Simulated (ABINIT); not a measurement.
## TlBr (Pm-3m): G0W0 with ABINIT, start to end

How does a plane-wave GW calculation on TlBr (Pm-3m) run from the first input to the gap?

Main program and level: ABINIT 10.8.3; PBE and many-body steps on it, plane waves.

## Step 1: Starting point

It takes space group Pm-3m (No. 221, cubic). The conventional cell has a = 3.980 Å, b = 3.980 Å, c = 3.980 Å, α = 90.00°, β = 90.00°, γ = 90.00°. Tl has 8 Br at 3.45 Å nearest. Br has 8 Tl at 3.45 Å nearest. Farther neighbours and most contacts between anions are not listed.

The cell and positions come from the Crystallography Open Database and are kept as given unless a step says otherwise. Spin-orbit coupling is left out unless a step names it.

## Step 2: Ground state

This step: ABINIT 10.8.3; DFT, PBE, plane waves, norm-conserving pseudopotentials.

The ground-state density comes first.

Contents of run.abi:

```
acell 3*1.0 Angstrom
rprim 
  3.980000000000 0.000000000000 0.000000000000
  0.000000000000 3.980000000000 0.000000000000
  0.000000000000 0.000000000000 3.980000000000
ntypat 2
znucl 81 35
natom 2
typat 1 2
xred 
  0.000000000000 0.000000000000 0.000000000000
  0.500000000000 0.500000000000 0.500000000000
pp_dirpath "pseudos"
pseudos "Tl.upf, Br.upf"
ecut 34
ngkpt 6 6 6
nshiftk 1
shiftk 0 0 0
kptopt 1
chksymbreak 0
nband 24
occopt 1
tolvrs 1e-10
nstep 60
prtwf 0
optforces 0
optstress 0
indata_prefix "in"
outdata_prefix "out"
tmpdata_prefix "tmp"
```

Run with:

```bash
$ OMP_NUM_THREADS=1 mpirun -n 8 abinit run.abi > log
```

Numbers of over 12 decimals in the logs are rounded to 6 here.

What it wrote:

```text
.Version 10.8.3 of ABINIT. v10.8.2 released Aug 2026.

 Symmetries : space group Pm -3 m (#221); Bravais cP (primitive cubic)
================================================================================
 Values of the parameters that define the memory need of the present run
     intxc =       0    ionmov =       0      iscf =       7    lmnmax =       7
     lnmax =       7     mgfft =      40  mpssoang =       4    mqgrid =    3001
     natom =       2  nloc_mem =       1    nspden =       1   nspinor =       1
    nsppol =       1      nsym =      48    n1xccc =    2501    ntypat =       2
    occopt =       1   xclevel =       2
-    mband =          24        mffmem =           1         mkmem =           3
       mpw =        4052          nfft =       64000          nkpt =          20
================================================================================
  Rough estimation (10% accuracy) of disk space for files :
================================================================================

--------------------------------------------------------------------------------
------------- Echo of variables that govern the present computation ------------
--------------------------------------------------------------------------------
 -outvars: echo values of preprocessed input variables --------
            acell      1.8897261259E+00  1.8897261259E+00  1.8897261259E+00 Bohr

      chksymbreak           0
             ecut      3.40000000E+01 Hartree
-          fftalg         312

              ixc     -101130
              kpt      0.00000000E+00  0.00000000E+00  0.00000000E+00
                       1.66666667E-01  0.00000000E+00  0.00000000E+00
                       3.33333333E-01  0.00000000E+00  0.00000000E+00
                       5.00000000E-01  0.00000000E+00  0.00000000E+00
                       1.66666667E-01  1.66666667E-01  0.00000000E+00
                       3.33333333E-01  1.66666667E-01  0.00000000E+00
                       5.00000000E-01  1.66666667E-01  0.00000000E+00
                       3.33333333E-01  3.33333333E-01  0.00000000E+00
                       5.00000000E-01  3.33333333E-01  0.00000000E+00
   [... 9 further rows ...]
                       5.00000000E-01  5.00000000E-01  3.33333333E-01
                       5.00000000E-01  5.00000000E-01  5.00000000E-01
         kptrlatt        6    0    0      0    6    0      0    0    6
          kptrlen      4.51266599E+01
P           mkmem           3
            natom           2
            nband          24
            ngfft          40      40      40
             nkpt          20
            nstep          60
             nsym          48
           ntypat           2
              occ      2.000000  2.000000  2.000000  2.000000  2.000000  2.000000
                       2.000000  2.000000  2.000000  2.000000  2.000000  2.000000
                       2.000000  2.000000  2.000000  2.000000  2.000000  2.000000
                       2.000000  0.000000  0.000000  0.000000  0.000000  0.000000
        optforces           0
        optstress           0
            prtwf           0
            rprim      3.9800000000E+00  0.0000000000E+00  0.0000000000E+00
[...]
spgroup         221

           tolvrs      1.00000000E-10

             xred      0.0000000000E+00  0.0000000000E+00  0.0000000000E+00
[...]
znucl       81.00000   35.00000

================================================================================

 chkinp: Checking input parameters for consistency.

================================================================================
== DATASET  1 ==================================================================
-   mpi_nproc: 8, omp_nthreads: 1 (-1 if OMP is not activated)

--- !DatasetInfo
iteration_state: {dtset: 1, }
dimensions: {natom: 2, nkpt: 20, mband: 24, nsppol: 1, nspinor: 1, nspden: 1, mpw: 4052, }
cutoff_energies: {ecut:  34.0, pawecutdg:  -1.0, }
electrons: {nelect:   3.80000000E+01, charge:   0.00000000E+00, occopt:   1.00000000E+00, tsmear:   1.00000000E-02, }

 Real(R)+Recip(G) space primitive vectors, cartesian coordinates (Bohr,Bohr^-1):
 R(1)=  7.5211100  0.0000000  0.0000000  G(1)=  0.1329591  0.0000000  0.0000000
 R(2)=  0.0000000  7.5211100  0.0000000  G(2)=  0.0000000  0.1329591  0.0000000
 R(3)=  0.0000000  0.0000000  7.5211100  G(3)=  0.0000000  0.0000000  0.1329591
 Unit cell volume ucvol=  4.2544735E+02 bohr^3
 Angles (23,13,12)=  9.00000000E+01  9.00000000E+01  9.00000000E+01 degrees

 getcut: wavevector=  0.0000  0.0000  0.0000  ngfft=  40  40  40
         ecut(hartree)=     34.000   => boxcut(ratio)=   2.02616

--- Pseudopotential description ------------------------------------------------
- Tl Generated using ONCVPSP code by D. R. Hamann
- 81.00000  21.00000  220201                  znucl, zion, pspdat
12 -101130 3 -1 2026                          pspcod,pspxc,lmax,lloc,mmax
     nproj     2     2     2     1
  pspatm : epsatm=   25.91746799
         --- l  ekb(1:nproj) -->
[...]
3    7.670230
 pspatm: atomic psp has been read  and splines computed

- Br Generated using ONCVPSP code by D. R. Hamann
- 35.00000  17.00000  171031                  znucl, zion, pspdat
12 -101130 2 -1 1098                          pspcod,pspxc,lmax,lloc,mmax
     nproj     2     2     2     0
  pspatm : epsatm=   32.00824270
         --- l  ekb(1:nproj) -->
[...]
2   -9.090900   -4.055053
 pspatm: atomic psp has been read  and splines computed

   2.20117701E+03                                ecore*ucvol(ha*bohr**3)
--------------------------------------------------------------------------------

_setup2: Arith. and geom. avg. npw (full set) are    4029.292    4029.272

================================================================================

--- !BeginCycle
iteration_state: {dtset: 1, }
solver: {iscf: 7, nstep: 60, nline: 4, wfoptalg: 0, }
tolerances: {tolvrs: 1.00E-10, }

     iter   Etot(hartree)      deltaE(h)  residm     vres2
 ETOT  1  -326.29565021150    -3.263E+02 2.630E-01 9.633E+01
 ETOT  2  -326.49110814108    -1.955E-01 1.140E-02 8.344E+00
 ETOT  3  -326.49341046282    -2.302E-03 1.004E-03 2.155E-01
 ETOT  4  -326.49345603919    -4.558E-05 1.602E-03 8.047E-02
 ETOT  5  -326.49346659537    -1.056E-05 3.218E-04 1.979E-03
 ETOT  6  -326.49346737207    -7.767E-07 5.520E-04 8.226E-05
 ETOT  7  -326.49346738454    -1.247E-08 1.319E-04 8.915E-07
 ETOT  8  -326.49346738471    -1.643E-10 4.111E-04 1.951E-08
 ETOT  9  -326.49346738471    -3.638E-12 1.088E-04 9.113E-10
 ETOT 10  -326.49346738471     2.444E-12 2.340E-04 1.681E-11

 At SCF step   10       vres2   =  1.68E-11 < tolvrs=  1.00E-10 =>converged.

--- !ResultsGS
iteration_state: {dtset: 1, }
comment   : Summary of ground state results
lattice_vectors:
- [  7.5211100,   0.0000000,   0.0000000, ]
- [  0.0000000,   7.5211100,   0.0000000, ]
- [  0.0000000,   0.0000000,   7.5211100, ]
lattice_lengths: [   7.52111,    7.52111,    7.52111, ]
lattice_angles: [ 90.000,  90.000,  90.000, ] # degrees, (23, 13, 12)
lattice_volume:   4.2544735E+02
convergence: {deltae:  2.444E-12, res2:  1.681E-11, residm:  2.340E-04, diffor:  0.000E+00, }
etotal    :  -3.26493467E+02
entropy   :   0.00000000E+00
fermie    :   1.40602578E-01
cartesian_stress_tensor: null
pressure_GPa: null
xred      :
- [  0.0000E+00,   0.0000E+00,   0.0000E+00, Tl]
- [  5.0000E-01,   5.0000E-01,   5.0000E-01, Br]
cartesian_forces: null
force_length_stats: {min: null, max: null, mean: null, }

 Integrated electronic density in atomic spheres:
 ------------------------------------------------
 Atom  Sphere_radius  Integrated_density
    1        2.00000         17.33463539
    2        2.00000         14.19170026
================================================================================

 ----iterations are completed or convergence reached----

 Mean square residual over all n,k,spin=   87.046E-08; max=  23.395E-05
 reduced coordinates (array xred) for    2 atoms
       0.000000000000      0.000000000000      0.000000000000
       0.500000000000      0.500000000000      0.500000000000
 rms dE/dt=  0.0000E+00; max dE/dt=  0.0000E+00; dE/dt below (all hartree)
    1       0.000000000000      0.000000000000      0.000000000000
    2       0.000000000000      0.000000000000      0.000000000000

 cartesian coordinates (angstrom) at end:
    1      0.000000     0.000000     0.000000
    2      1.990000     1.990000     1.990000
 length scales=  1.889726125908  1.889726125908  1.889726125908 bohr
              =  1.000000000000  1.000000000000  1.000000000000 angstroms
 prteigrs : about to open file out_EIG
 Fermi (or HOMO) energy (hartree) =   0.14060   Average Vxc (hartree)=  -0.34822
 Eigenvalues (hartree) for nkpt=  20  k points:
 kpt#   1, nband= 24, wtk=  0.00463, kpt=  0.0000  0.0000  0.0000 (reduced coord)
  -4.46988   -2.45276   -2.45276   -2.45276   -2.04517   -2.04517   -2.04517   -2.04516
  -2.04516   -0.36422   -0.23094   -0.23094   -0.22448   -0.22448   -0.22448   -0.03016
   0.09279    0.09279    0.09279    0.39857    0.39857    0.40627    0.40627    0.40627
 prteigrs : prtvol=0 or 1, do not print more k-points.

--- !EnergyTerms
iteration_state     : {dtset: 1, }
comment             : Components of total free energy in Hartree
kinetic             :  1.32442376936394E+02
hartree             :  9.21343225457668E+01
xc                  : -5.66693693132428E+01
Ewald energy        : -1.75759259554774E+02
psp_core            :  5.17379419602164E+00
local_psp           : -2.81665086809098E+02
non_local_psp       : -4.21502453857751E+01
total_energy        : -3.26493467384707E+02
total_energy_eV     : -8.88433984779487E+03
band_energy         : -4.66096688406452E+01

== END DATASET(S) ==============================================================
================================================================================

 -outvars: echo values of variables after computation  --------
           etotal     -3.2649346738E+02
            nband          24
             nkpt          20
          spgroup         221
 [... the other variables as echoed above ...]

 Calculation completed.
```

It took 19 s on 8 MPI ranks of Intel Xeon Platinum 8259CL at 2.50GHz (Skylake/Cascade Lake), shared host; peak memory 0.63 GiB.

Numbers from this step:

* total energy: -8884.3398 eV
* gap: 1.863 eV
* k of the valence top: 0.5, 0, 0
* k of the conduction bottom: 0.5, 0, 0
* least direct gap: 1.863 eV

The gap is direct, at (0.500, 0.000, 0.000).

(Continued in part 2 of 3.)

[Paths, hosts, dates, memory and timing lines, banners, echoed tables and standing remarks are left out of the program output.]

[Logs are printed without paths, hosts, clocks, repeated set-up lines and the standing remarks that a program may print on its own settings, such as how far it seeks lower states.]

[Runs of the session that timed out or met a known fault of the program may be left out.]

[Hosts, paths, dates, database ids (printed as entryN), source tags and the programs' standing remarks are cut or masked in the printed files.]

[G0W0 gaps are taken among the corrected bands and points alone; a level outside them can change the order at an edge.]

[Where the unnamed code stands beside ABINIT at settings called matched, ABINIT's density can come from a denser mesh and the files from another edition; pairs whose starting gaps differed by over 0.03 eV were left out, so agreement reads better than it is.]
